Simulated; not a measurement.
## Charge state 0 of V_F-H in LiTaF6 (R-3)

Aim: the structure, spin and electronic states of V_F-H in LiTaF6 (R-3) with charge 0. The model is a cell of 64 host atoms with 1 F taken out and 1 H put in.

Calculated with an electronic-structure code; plane-wave PAW DFT, PBEsol; relaxation and single points of a defect supercell.

### 1. The structure

The cell holds 64 atoms: 8 Li, 8 Ta, 47 F and 1 H. Its edges and angles: a = 11.134 Å, b = 11.134 Å, c = 11.134 Å, α = 60.0°, β = 60.0°, γ = 60.0°. It derives from LiTaF6 (space group R-3). Nearest the centre at fractional (0.377, 0.570, 0.675): H64 at 0.22 Å, Ta57 at 2.01 Å, Li25 at 2.09 Å, F13 at 2.48 Å, F45 at 2.49 Å, F27 at 2.63 Å, F31 at 2.63 Å, F19 at 3.03 Å.

Known beforehand: the electronic dielectric constant, 2.05, and the static one, 6.02, computed on the host (DFPT, PBEsol).

The cell's shortest repeat is 11.1 Å.

The total moment is held at 2 μB.

### 2. Relaxing the atoms, PBEsol

Each atom starts 0.05 Å or so off its site in a random direction. Forces are taken at the zone centre alone. The moment is locked at 2 μB to get this spin state; other moments, where tried, are runs of their own.

q0_M2.relax/input.yaml reads:

```yaml
crystal:
  lattice:
    - [5.56337613, 3.21201674, 9.09339906]
    - [-5.56337613, 3.21201674, 9.09339906]
    - [0.0, -6.42403338, 9.0933991]
  atoms:
    - { symbol: Li, position: [0.25, 0.25, 0.25] }
    - { symbol: Ta, position: [0.0, 0.0, 0.0] }
    - { symbol: F, position: [0.37582038, 0.12111146, 0.38199156] }
    - { symbol: F, position: [0.12111146, 0.38199156, 0.37582038] }
    - { symbol: F, position: [0.38199156, 0.37582038, 0.12111146] }
    - { symbol: F, position: [0.12417962, 0.37888854, 0.11800844] }
    - { symbol: F, position: [0.37888854, 0.11800844, 0.12417962] }
    - { symbol: F, position: [0.11800844, 0.12417962, 0.37888854] }
    - { symbol: Li, position: [0.25, 0.25, 0.75] }
    - { symbol: Ta, position: [0.0, 0.0, 0.5] }
    - { symbol: F, position: [0.37582038, 0.12111146, 0.88199156] }
    - { symbol: F, position: [0.12111146, 0.38199156, 0.87582038] }
    - { symbol: F, position: [0.38199156, 0.37582038, 0.62111146] }
    - { symbol: F, position: [0.12417962, 0.37888854, 0.61800844] }
    - { symbol: F, position: [0.37888854, 0.11800844, 0.62417962] }
    - { symbol: F, position: [0.11800844, 0.12417962, 0.87888854] }
    - { symbol: Li, position: [0.25, 0.75, 0.25] }
    - { symbol: Ta, position: [0.0, 0.5, 0.0] }
    - { symbol: F, position: [0.37582038, 0.62111146, 0.38199156] }
    - { symbol: F, position: [0.12111146, 0.88199156, 0.37582038] }
    - { symbol: F, position: [0.38199156, 0.87582038, 0.12111146] }
    - { symbol: F, position: [0.12417962, 0.87888854, 0.11800844] }
    - { symbol: F, position: [0.37888854, 0.61800844, 0.12417962] }
    - { symbol: F, position: [0.11800844, 0.62417962, 0.37888854] }
    - { symbol: Li, position: [0.25, 0.75, 0.75] }
    - { symbol: Ta, position: [0.0, 0.5, 0.5] }
    - { symbol: F, position: [0.37582038, 0.62111146, 0.88199156] }
    - { symbol: F, position: [0.12111146, 0.88199156, 0.87582038] }
    - { symbol: F, position: [0.38199156, 0.87582038, 0.62111146] }
    - { symbol: F, position: [0.12417962, 0.87888854, 0.61800844] }
    - { symbol: F, position: [0.11800844, 0.62417962, 0.87888854] }
    - { symbol: Li, position: [0.75, 0.25, 0.25] }
    - { symbol: Ta, position: [0.5, 0.0, 0.0] }
    - { symbol: F, position: [0.87582038, 0.12111146, 0.38199156] }
    - { symbol: F, position: [0.62111146, 0.38199156, 0.37582038] }
    - { symbol: F, position: [0.88199156, 0.37582038, 0.12111146] }
    - { symbol: F, position: [0.62417962, 0.37888854, 0.11800844] }
    - { symbol: F, position: [0.87888854, 0.11800844, 0.12417962] }
    - { symbol: F, position: [0.61800844, 0.12417962, 0.37888854] }
    - { symbol: Li, position: [0.75, 0.25, 0.75] }
    - { symbol: Ta, position: [0.5, 0.0, 0.5] }
    - { symbol: F, position: [0.87582038, 0.12111146, 0.88199156] }
    - { symbol: F, position: [0.62111146, 0.38199156, 0.87582038] }
    - { symbol: F, position: [0.88199156, 0.37582038, 0.62111146] }
    - { symbol: F, position: [0.62417962, 0.37888854, 0.61800844] }
    - { symbol: F, position: [0.87888854, 0.11800844, 0.62417962] }
    - { symbol: F, position: [0.61800844, 0.12417962, 0.87888854] }
    - { symbol: Li, position: [0.75, 0.75, 0.25] }
    - { symbol: Ta, position: [0.5, 0.5, 0.0] }
    - { symbol: F, position: [0.87582038, 0.62111146, 0.38199156] }
    - { symbol: F, position: [0.62111146, 0.88199156, 0.37582038] }
    - { symbol: F, position: [0.88199156, 0.87582038, 0.12111146] }
    - { symbol: F, position: [0.62417962, 0.87888854, 0.11800844] }
    - { symbol: F, position: [0.87888854, 0.61800844, 0.12417962] }
    - { symbol: F, position: [0.61800844, 0.62417962, 0.37888854] }
    - { symbol: Li, position: [0.75, 0.75, 0.75] }
    - { symbol: Ta, position: [0.5, 0.5, 0.5] }
    - { symbol: F, position: [0.87582038, 0.62111146, 0.88199156] }
    - { symbol: F, position: [0.62111146, 0.88199156, 0.87582038] }
    - { symbol: F, position: [0.88199156, 0.87582038, 0.62111146] }
    - { symbol: F, position: [0.62417962, 0.87888854, 0.61800844] }
    - { symbol: F, position: [0.87888854, 0.61800844, 0.62417962] }
    - { symbol: F, position: [0.61800844, 0.62417962, 0.87888854] }
    - { symbol: H, position: [0.390924, 0.561797, 0.655721] }
  host:
    repeats: [2, 2, 2]
    atoms:
      - { symbol: Li, position: [0.5, 0.5, 0.5] }
      - { symbol: Ta, position: [0.0, 0.0, 0.0] }
      # ... 6 more atoms of the perfect host
basis:
  ecutwfc: 420
  xc_grid: 2
hamiltonian:
  xc: pbesol
kpoints:
  mp_grid: { grid: [1, 1, 1] }
magnetization:
  spin_polarized: true
  initial_magnetization: 2
  spin_locking: { lock_magnetization: hard }
scf:
  occupations: { method: fixed }
  max_iter: 80
output:
  forces: true
  charged_corrections:
    epsilon: 2.05
    static_epsilon: 6.02
    defect_position: [0.377305, 0.569513, 0.675165]
relax:
  f_tol: 0.02
  max_steps: 80
  random_displacement: { amplitude: 0.05, seed: 2475 }
checkpoint:
  write: "../q0_M2.relax.run"
  compress: false
  write_wavefunctions: true
  write_every: 100000
```

Started as:

```sh
dft run input.yaml --threads 4 --pin off --max-ram 6594MiB --backend cpu --events-out ev --progress --plain --runs-dir out
```

Numbers of over 12 decimals in the logs are rounded to 6 here.

Log:

```text
[... repeated set-up lines and file paths are left out, and long positions are rounded to six places ...]
Engine: dft, aarch64-unknown-linux-gnu
Pseudopotentials: kind: paw
Pseudopotential: Li, paw, valence charge 3, recommended cutoff 420 eV (normal), Li.paw
Pseudopotential: Ta, paw, valence charge 13, recommended cutoff 420 eV (normal), Ta.paw
Pseudopotential: F, paw, valence charge 7, recommended cutoff 420 eV (normal), F.paw
Pseudopotential: H, paw, valence charge 1, recommended cutoff 420 eV (normal), H.paw
Functional definition: PBEsol
  exchange = pbesol_x
  correlation = pbesol_c
Crystal: 64 atoms, lattice volume = 974.976 Å³
Basis set: ecut = 420 eV, 19063 PW (Γ), exchange–correlation on 150×150×150 points (8 copies of the dense FFT grid, shifted against one another)
Bands: 294, of which v1, the nominal top of the filled ones, is band 229 counted from 1 (228 counted from 0)
Symmetry: 1 space group operations
k-points: 1
Non-local potential: Li, projectors of the file, l = 0: 3, l = 1: 2, l = 2: 1
Non-local potential: Ta, projectors of the file, l = 0: 3, l = 1: 2, l = 2: 2, l = 3: 1
Non-local potential: F, projectors of the file, l = 0: 2, l = 1: 2, l = 2: 1
Non-local potential: H, projectors of the file, l = 0: 2, l = 1: 1
PAW form: soft (Blöchl's): semilocal exchange-correlation on the pseudo side does not see the compensation charge
PAW frozen core: Ta, regenerated for the run's functional, and the local potential with it (the file was generated under x = pbe(κ = 0.804, μ = 0.219515), c = pbe(β = 0.066725))
PAW frozen core: F, regenerated for the run's functional, and the local potential with it (the file was generated under x = pbe(κ = 0.804, μ = 0.219515), c = pbe(β = 0.066725))
PAW one-centre angular grid: Li, 110 points (default); XC on 64 Gauss nodes
PAW one-centre angular grid: Ta, 590 points (default); XC on 64 Gauss nodes
PAW one-centre angular grid: F, 110 points (default); XC on 64 Gauss nodes
PAW one-centre angular grid: H, 110 points (default); XC on 64 Gauss nodes
Initial density: superposition of atomic densities (chi_scale 0.1, normalization cell, long waves kept (reshape's long-wave potential 0.28 eV rms))
Starting moments: Σ|m| = 2 μB on 64 of 64 sites
Initial wavefunctions: pseudopotential atomic-orbital guess
Functional: x = pbesol(κ = 0.804, μ = 0.123457), c = pbesol(β = 0.046)
SCF iter   1: F=—  HF=-117798.105410 eV  |F-HF|=—  |Δ(HF+E_count)|=         —  Δρ=3.93e-2 (↑3.93e-2 ↓3.92e-2)  dr2=9.01e1  dr2_m=5.53e-1  M=2.000 μB ∫|m|=2.156 μB  β_m=0.30  ethr=3.10e-3  ⟨swp⟩=4.0  Hψ=1768  notcnv=0  defer=124
preconditioner: auto → Resta (q_TF=auto, 2.405 Å⁻¹)  ε∞=3.6  [insulator: Δε(μ)=0.023 eV  Ē_g=14.446 eV  n_scr=258 (ndim 8)  ℏωp=23.1 eV  f_vac=0.200  ε∞_Penn≈3.6]
spin=Collinear: Resta preconditioning applied to the charge; magnetization (m = ρ↑ − ρ↓) channel mixes plain (no charge-response kernel on spin).
SCF iter   2: F=—  HF=-117782.005067 eV  |F-HF|=—  |Δ(HF+E_count)|=    1.61e1  Δρ=1.92e-2 (↑1.92e-2 ↓1.92e-2)  dr2=1.52e1  dr2_m=5.08e-1  M=2.000 μB ∫|m|=2.174 μB  β_m=0.37  ethr=3.10e-3  ⟨swp⟩=3.0  Hψ=1050  notcnv=0  defer=120
SCF iter   3: F=—  HF=-117779.188790 eV  |F-HF|=—  |Δ(HF+E_count)|=    2.82e0  Δρ=1.09e-2 (↑1.08e-2 ↓1.09e-2)  dr2=4.29e0  dr2_m=2.20e-1  M=2.000 μB ∫|m|=2.098 μB  β_m=0.48  ethr=3.10e-3  ⟨swp⟩=2.5  Hψ=648  notcnv=0  defer=116
SCF iter   4: F=—  HF=-117778.762093 eV  |F-HF|=—  |Δ(HF+E_count)|=   4.27e-1  Δρ=6.83e-3 (↑6.83e-3 ↓4.84e-3)  dr2=1.43e0  dr2_m=9.32e-2  M=2.000 μB ∫|m|=2.098 μB  β_m=0.51  ethr=9.36e-4  ⟨swp⟩=3.5  Hψ=1252  notcnv=0  defer=123
SCF iter   5: F=—  HF=-117778.669499 eV  |F-HF|=—  |Δ(HF+E_count)|=   9.26e-2  Δρ=4.51e-3 (↑4.51e-3 ↓2.18e-3)  dr2=3.90e-1  dr2_m=4.12e-2  M=2.000 μB ∫|m|=2.062 μB  β_m=0.76  ethr=3.12e-4  ⟨swp⟩=3.0  Hψ=1199  notcnv=0  defer=126
SCF iter   6: F=—  HF=-117778.754055 eV  |F-HF|=—  |Δ(HF+E_count)|=   8.46e-2  Δρ=3.14e-3 (↑3.14e-3 ↓1.89e-3)  dr2=1.99e-1  dr2_m=1.54e-2  M=2.000 μB ∫|m|=2.041 μB  β_m=0.73  ethr=8.52e-5  ⟨swp⟩=3.5  Hψ=1015  notcnv=0  defer=124
SCF iter   7: F=—  HF=-117778.764438 eV  |F-HF|=—  |Δ(HF+E_count)|=   1.04e-2  Δρ=1.83e-3 (↑1.83e-3 ↓9.27e-4)  dr2=5.98e-2  dr2_m=6.20e-3  M=2.000 μB ∫|m|=2.045 μB  β_m=0.70  ethr=4.34e-5  ⟨swp⟩=4.0  Hψ=916  notcnv=0  defer=126
SCF iter   8: F=—  HF=-117778.772414 eV  |F-HF|=—  |Δ(HF+E_count)|=   7.98e-3  Δρ=6.95e-4 (↑6.95e-4 ↓4.02e-4)  dr2=9.10e-3  dr2_m=7.26e-4  M=2.000 μB ∫|m|=2.042 μB  β_m=0.75  ethr=1.31e-5  ⟨swp⟩=5.0  Hψ=930  notcnv=0  defer=126
SCF iter   9: F=—  HF=-117778.778533 eV  |F-HF|=—  |Δ(HF+E_count)|=   6.12e-3  Δρ=4.00e-4 (↑4.00e-4 ↓2.36e-4)  dr2=4.43e-3  dr2_m=2.56e-4  M=2.000 μB ∫|m|=2.042 μB  β_m=0.67  ethr=1.99e-6  ⟨swp⟩=2.5  Hψ=1023  notcnv=0  defer=126
SCF iter  10: F=—  HF=-117778.778788 eV  |F-HF|=—  |Δ(HF+E_count)|=   2.54e-4  Δρ=1.35e-4 (↑1.35e-4 ↓6.99e-5)  dr2=2.87e-4  dr2_m=3.59e-5  M=2.000 μB ∫|m|=2.041 μB  β_m=0.72  ethr=9.68e-7  ⟨swp⟩=2.5  Hψ=858  notcnv=0  defer=126
SCF iter  11: F=—  HF=-117778.778985 eV  |F-HF|=—  |Δ(HF+E_count)|=   1.97e-4  Δρ=1.47e-4 (↑1.47e-4 ↓5.49e-5)  dr2=2.15e-4  dr2_m=4.27e-5  M=2.000 μB ∫|m|=2.041 μB  β_m=0.79  ethr=6.26e-8  ⟨swp⟩=2.0  Hψ=981  notcnv=0  defer=126
SCF iter  12: F=—  HF=-117778.779033 eV  |F-HF|=—  |Δ(HF+E_count)|=   4.83e-5  Δρ=4.20e-5 (↑3.87e-5 ↓4.20e-5)  dr2=6.33e-5  dr2_m=1.55e-6  M=2.000 μB ∫|m|=2.041 μB  β_m=0.74  ethr=4.68e-8  ⟨swp⟩=2.0  Hψ=920  notcnv=0  defer=126
SCF iter  13: F=—  HF=-117778.779043 eV  |F-HF|=—  |Δ(HF+E_count)|=   1.02e-5  Δρ=3.99e-5 (↑3.99e-5 ↓2.16e-5)  dr2=2.53e-5  dr2_m=2.52e-6  M=2.000 μB ∫|m|=2.041 μB  β_m=0.67  ethr=1.38e-8  ⟨swp⟩=2.0  Hψ=867  notcnv=0  defer=126
SCF iter  14: F=—  HF=-117778.779043 eV  |F-HF|=—  |Δ(HF+E_count)|=   5.40e-7  Δρ=1.25e-5 (↑1.25e-5 ↓6.67e-6)  dr2=3.19e-6  dr2_m=2.29e-7  M=2.000 μB ∫|m|=2.041 μB  β_m=0.71  ethr=2.18e-9  ⟨swp⟩=2.0  Hψ=1673  notcnv=0
SCF iter  15: F=-117778.779043 eV  HF=-117778.779043 eV  |F-HF|=4.37e-7  |Δ(HF+E_count)|=   3.91e-7  Δρ=6.85e-6 (↑6.85e-6 ↓4.94e-6)  dr2=1.02e-6  dr2_m=5.01e-8  M=2.000 μB ∫|m|=2.041 μB  ethr=6.97e-10  ⟨swp⟩=3.0  Hψ=1421  notcnv=0
SCF 1 converged in 15 iterations: F = -117778.779043 eV  dr2 = 1.02e-6
  greatest PAW one-centre occupation: 1.000 electrons in one spin orbital (limit 2), on the Ta atom at site 9 (counted from 0), in its partial waves of l = 0
relax step   1: F+E_penalty+E_count = -117778.77904272 eV  Δ(F+E_penalty+E_count) = +0.000e0 eV  max|allowed force component| = 3.294e0 eV/Å  Δτ_max = 0.0000 Å  (15 SCF iters, dr2 threshold 1.00e-5 eV, accepted)
[... the SCF cycles and remarks between the steps are left out from here to the last step ...]
relax step   2: F+E_penalty+E_count = -117779.98453299 eV  Δ(F+E_penalty+E_count) = -1.205e0 eV  max|allowed force component| = 1.034e0 eV/Å  Δτ_max = 0.1960 Å  (11 SCF iters, dr2 threshold 1.00e-4 eV, accepted)
relax step   3: F+E_penalty+E_count = -117780.31761958 eV  Δ(F+E_penalty+E_count) = -3.331e-1 eV  max|allowed force component| = 3.345e-1 eV/Å  Δτ_max = 0.1948 Å  (9 SCF iters, dr2 threshold 6.68e-5 eV, accepted)
relax step   4: F+E_penalty+E_count = -117780.41273143 eV  Δ(F+E_penalty+E_count) = -9.511e-2 eV  max|allowed force component| = 1.936e-1 eV/Å  Δτ_max = 0.1577 Å  (8 SCF iters, dr2 threshold 1.10e-5 eV, accepted)
relax step   5: F+E_penalty+E_count = -117780.46278362 eV  Δ(F+E_penalty+E_count) = -5.005e-2 eV  max|allowed force component| = 3.149e-1 eV/Å  Δτ_max = 0.1630 Å  (8 SCF iters, dr2 threshold 3.93e-6 eV, accepted)
relax step   6: F+E_penalty+E_count = -117780.48531057 eV  Δ(F+E_penalty+E_count) = -2.253e-2 eV  max|allowed force component| = 1.237e-1 eV/Å  Δτ_max = 0.0940 Å  (6 SCF iters, dr2 threshold 3.32e-5 eV, accepted)
relax step   7: F+E_penalty+E_count = -117780.51285840 eV  Δ(F+E_penalty+E_count) = -2.755e-2 eV  max|allowed force component| = 1.166e-1 eV/Å  Δτ_max = 0.1907 Å  (8 SCF iters, dr2 threshold 2.36e-6 eV, accepted)
relax step   8: F+E_penalty+E_count = -117780.52734730 eV  Δ(F+E_penalty+E_count) = -1.449e-2 eV  max|allowed force component| = 1.786e-1 eV/Å  Δτ_max = 0.1982 Å  (8 SCF iters, dr2 threshold 2.10e-6 eV, accepted)
relax step   9: F+E_penalty+E_count = -117780.53284522 eV  Δ(F+E_penalty+E_count) = -5.498e-3 eV  max|allowed force component| = 5.405e-2 eV/Å  Δτ_max = 0.0547 Å  (5 SCF iters, dr2 threshold 2.84e-5 eV, accepted)
relax step  10: F+E_penalty+E_count = -117780.53678362 eV  Δ(F+E_penalty+E_count) = -3.938e-3 eV  max|allowed force component| = 3.960e-2 eV/Å  Δτ_max = 0.0563 Å  (8 SCF iters, accepted)
relax step  11: F+E_penalty+E_count = -117780.53874893 eV  Δ(F+E_penalty+E_count) = -1.965e-3 eV  max|allowed force component| = 3.007e-2 eV/Å  Δτ_max = 0.0290 Å  (7 SCF iters, accepted)
relax step  12: F+E_penalty+E_count = -117780.54070814 eV  Δ(F+E_penalty+E_count) = -1.959e-3 eV  max|allowed force component| = 2.446e-2 eV/Å  Δτ_max = 0.0479 Å  (7 SCF iters, dr2 threshold 4.85e-7 eV, accepted)
relax step  13: F+E_penalty+E_count = -117780.54208149 eV  Δ(F+E_penalty+E_count) = -1.373e-3 eV  max|allowed force component| = 3.040e-2 eV/Å  Δτ_max = 0.0479 Å  (8 SCF iters, accepted)
relax step  14: F+E_penalty+E_count = -117780.54280405 eV  Δ(F+E_penalty+E_count) = -7.226e-4 eV  max|allowed force component| = 1.376e-2 eV/Å  Δτ_max = 0.0202 Å  (6 SCF iters, dr2 threshold 6.11e-7 eV, accepted)
iter 1 solved again at ethr=3.73e-11 eV; its pass at ethr=3.10e-3 eV (dr2=1.71e-7 eV) is discarded
SCF iter   1: F=—  HF=-117780.542804 eV  |F-HF|=—  |Δ(HF+E_count)|=         —  Δρ=2.54e-6 (↑2.22e-6 ↓2.54e-6)  dr2=1.71e-7  dr2_m=5.89e-9  M=2.000 μB ∫|m|=2.036 μB  β_m=0.30  ethr=3.73e-11  ⟨swp⟩=1.0  Hψ=1374  notcnv=0  defer=102
iter 2 did not close the SCF: its close was put off for a magnetic moment that had not settled (scf_convergence_deferred on its scf_iter line)
SCF iter   2: F=-117780.542804 eV  HF=-117780.542804 eV  |F-HF|=4.98e-8  |Δ(HF+E_count)|=   1.23e-8  Δρ=1.16e-6 (↑1.07e-6 ↓1.16e-6)  dr2=5.40e-8  dr2_m=2.64e-9  M=2.000 μB ∫|m|=2.036 μB  β_m=0.42  ethr=2.18e-11  ⟨swp⟩=1.5  Hψ=1374  notcnv=0
SCF iter   3: F=-117780.542804 eV  HF=-117780.542804 eV  |F-HF|=2.14e-8  |Δ(HF+E_count)|=   3.87e-8  Δρ=6.02e-7 (↑5.65e-7 ↓6.02e-7)  dr2=1.96e-8  dr2_m=6.96e-10  M=2.000 μB ∫|m|=2.036 μB  ethr=1.18e-11  ⟨swp⟩=2.0  Hψ=1360  notcnv=0
SCF 15 converged in 3 iterations: F = -117780.542804 eV  dr2 = 1.96e-8
relax step  15: F+E_penalty+E_count = -117780.54280413 eV  Δ(F+E_penalty+E_count) = -7.679e-8 eV  max|allowed force component| = 1.375e-2 eV/Å  Δτ_max = 0.0000 Å  (3 SCF iters, accepted)
NSCF: frozen V_eff on 1 k-points
the band table was solved once a step of the walk had ended and its energy, with any forces and stress, was formed, with the checks that follow a solve (2408 applications of the Hamiltonian). They found nothing against the state; [...]
SCF converged after 3 iterations
Magnetization: 2.0000 μB (230.0000 up, 228.0000 down)
Absolute magnetization: 2.0388 μB (∫|ρ↑−ρ↓|, with the PAW one-centre terms)
Spin contamination: 0.0028 ħ² per cell (⟨S²⟩ above its minimum at these occupations)
Per-site moments (μB) at R_I (Å): [(-4.1797664067192527e-7, 0.835199), (6.4999905219057605e-6, 0.783699), (-6.873764988712085e-5, 0.785719), [... 61 left out ...]
Free energy (F): -117780.542804 eV
Harris-Foulkes:  -117780.542804 eV  (|F-HF|=2.14e-8)
Internal energy: -117780.542804 eV  (E = F + TS)
E sigma→0 (E₀):  -117780.542804 eV
Fermi energy:    4.096168 (↑ 5.021857, ↓ -0.601281) eV
--- Per-component energies (eV) ---
  E_band       = -6004.176131
  E_kinetic    = 12739.548437
  E_local      = -47148.203149  (includes V_loc(G=0)·N_el)
  E_nonlocal   = 3338.350544
  E_hartree    = 17823.463768
  E_xc         = -5492.338199
  E_vxc        = -6472.691201  (∫ρ·V_xc dr)
  E_paw        = -75439.810566  (= ΣΔE_a)
  E_vpaw       = -4108.205627  (= ΣTr[D̂ρ^β])
  E_aug_tail   = 0.096007  (compensation charges beyond the density's cutoff)
  E_ewald      = -23605.353622
  E_core_change = 3.703976  (= ΣΔE_core)
  E_smearing   = -0.000000  (= −TS)
  E_closure    = 0.000000  (closes the sum)
  Σ components = -117780.542804   (vs F -117780.542804, Δ=0.00e0)
--- Forces (eV/Å), atoms counted from 1 ---
  atom   1  Li     0.00070574     0.00114054    -0.00169128
  atom   2  Ta     0.00762382     0.00230869    -0.01091758
  [... 10 atoms left out ...]
  atom  13  F     -0.00304867    -0.00759575    -0.00814156
  [... 5 atoms left out ...]
  atom  19  F      0.00039040    -0.00040751     0.00034397
  [... 5 atoms left out ...]
  atom  25  Li    -0.00206060     0.00132171     0.00084043
  [... 1 atom left out ...]
  atom  27  F      0.00103903    -0.00649273     0.01178274
  [... 1 atom left out ...]
  atom  29  F     -0.00062706    -0.00336325    -0.00285373
  [... 1 atom left out ...]
  atom  31  F      0.00033138     0.00192456     0.00017227
  [... 13 atoms left out ...]
  atom  45  F      0.00029781     0.00306461    -0.00092654
  [... 9 atoms left out ...]
  atom  55  F     -0.00287233    -0.00393866    -0.00013697
  [... 1 atom left out ...]
  atom  57  Ta     0.00662553     0.00495455     0.01358068
  [... 6 atoms left out ...]
  atom  64  H      0.00324269    -0.00013543    -0.00030312
  max |Σ_I F_I| component: 3.83e-5 eV/Å
--- Band table (eV) ---
  k-point 0 ↑: bands = ["-67.1967", "-67.1735", "-67.1706", "-67.1615", [... 286 left out ...] "12.2247", "12.2693", "12.2793", "12.5473"]
  k-point 0 ↓: bands = ["-67.1935", "-67.1735", "-67.1681", "-67.1540", [... 286 left out ...] "12.2410", "12.2821", "12.2909", "12.6897"]
--- Relaxed structure (15 steps of the walk, 15 accepted, 0 SCFs on fresh bases) ---
  F+E_penalty+E_count = -117780.54280413 eV   max|allowed force component| = 1.375e-2 eV/Å
  atoms:
    - { symbol: Li, position: [0.248420, 0.249794, 0.250282] }
    - { symbol: Ta, position: [-0.008279, 0.005525, 0.008005] }
    [... 10 atoms left out ...]
    - { symbol: F, position: [0.378347, 0.384669, 0.638490] }
    [... 5 atoms left out ...]
    - { symbol: F, position: [0.367593, 0.610743, 0.385401] }
    [... 5 atoms left out ...]
    - { symbol: Li, position: [0.228836, 0.772271, 0.761494] }
    [... 1 atom left out ...]
    - { symbol: F, position: [0.370681, 0.625859, 0.870509] }
    [... 1 atom left out ...]
    - { symbol: F, position: [0.381271, 0.877178, 0.618060] }
    [... 1 atom left out ...]
    - { symbol: F, position: [0.111301, 0.630957, 0.883437] }
    [... 13 atoms left out ...]
    - { symbol: F, position: [0.650966, 0.351162, 0.601760] }
    [... 9 atoms left out ...]
    - { symbol: F, position: [0.609168, 0.624538, 0.406306] }
    [... 1 atom left out ...]
    - { symbol: Ta, position: [0.512765, 0.485592, 0.487653] }
    [... 6 atoms left out ...]
    - { symbol: H, position: [0.475627, 0.520503, 0.677164] }
```

It took 2.9 min on 4 threads of Arm Neoverse V2, shared host; peak memory 1.9 GiB.

The steps of the relaxation:

```tsv
step	energy less that of the first step (eV)	largest force component (eV/Å)
1	0.0000	3.2937
2	-1.2055	1.0336
3	-1.5386	0.3345
4	-1.6337	0.1936
5	-1.6837	0.3149
6	-1.7063	0.1237
7	-1.7338	0.1166
8	-1.7483	0.1786
9	-1.7538	0.0540
10	-1.7577	0.0396
11	-1.7597	0.0301
12	-1.7617	0.0245
13	-1.7630	0.0304
14	-1.7638	0.0138
15	-1.7638	0.0138
```

The atoms that moved most (Å, from the sites as typed, ahead of the random displacement, the mean shift of all atoms taken out):

```tsv
atom	dx	dy	dz	length
H64	0.700	0.009	0.589	0.915
F35	-0.219	0.474	-0.184	0.554
F45	0.302	0.109	-0.157	0.357
F46	0.225	-0.105	0.138	0.284
F43	-0.129	0.131	-0.211	0.280
Li25	-0.243	-0.063	0.114	0.276
F37	0.079	0.135	-0.222	0.271
F55	-0.052	-0.196	0.171	0.266
```

The largest force component ends at 0.0138 eV/Å, within the tolerance of 0.02 eV/Å. The energy fell by 1.76 eV, counted from the randomly displaced start.

Neighbours of the ideal centre at the end:

```tsv
atom	distance (Å)
H64	0.954
Ta57	2.213
F13	2.284
Li25	2.366
F27	2.508
F31	2.702
F45	2.818
F55	2.830
```

Neighbours of the added atoms: H64: F45 2.08, Ta57 2.14, F27 2.45 Å.

(Continued in part 2 of 2.)

[Logs are printed without paths, hosts, clocks, repeated set-up lines and the standing remarks that a program may print on its own settings, such as how far it seeks lower states.]

[Hosts, paths, dates, database ids (printed as entryN), source tags and the programs' standing remarks are cut or masked in the printed files.]

[A defect's name tells the site on which it was built; relaxed atoms can leave that site.]

[For some hosts the program warned that the k-mesh of the response run may be too coarse for force constants and the static dielectric constant; such warnings are not shown here.]
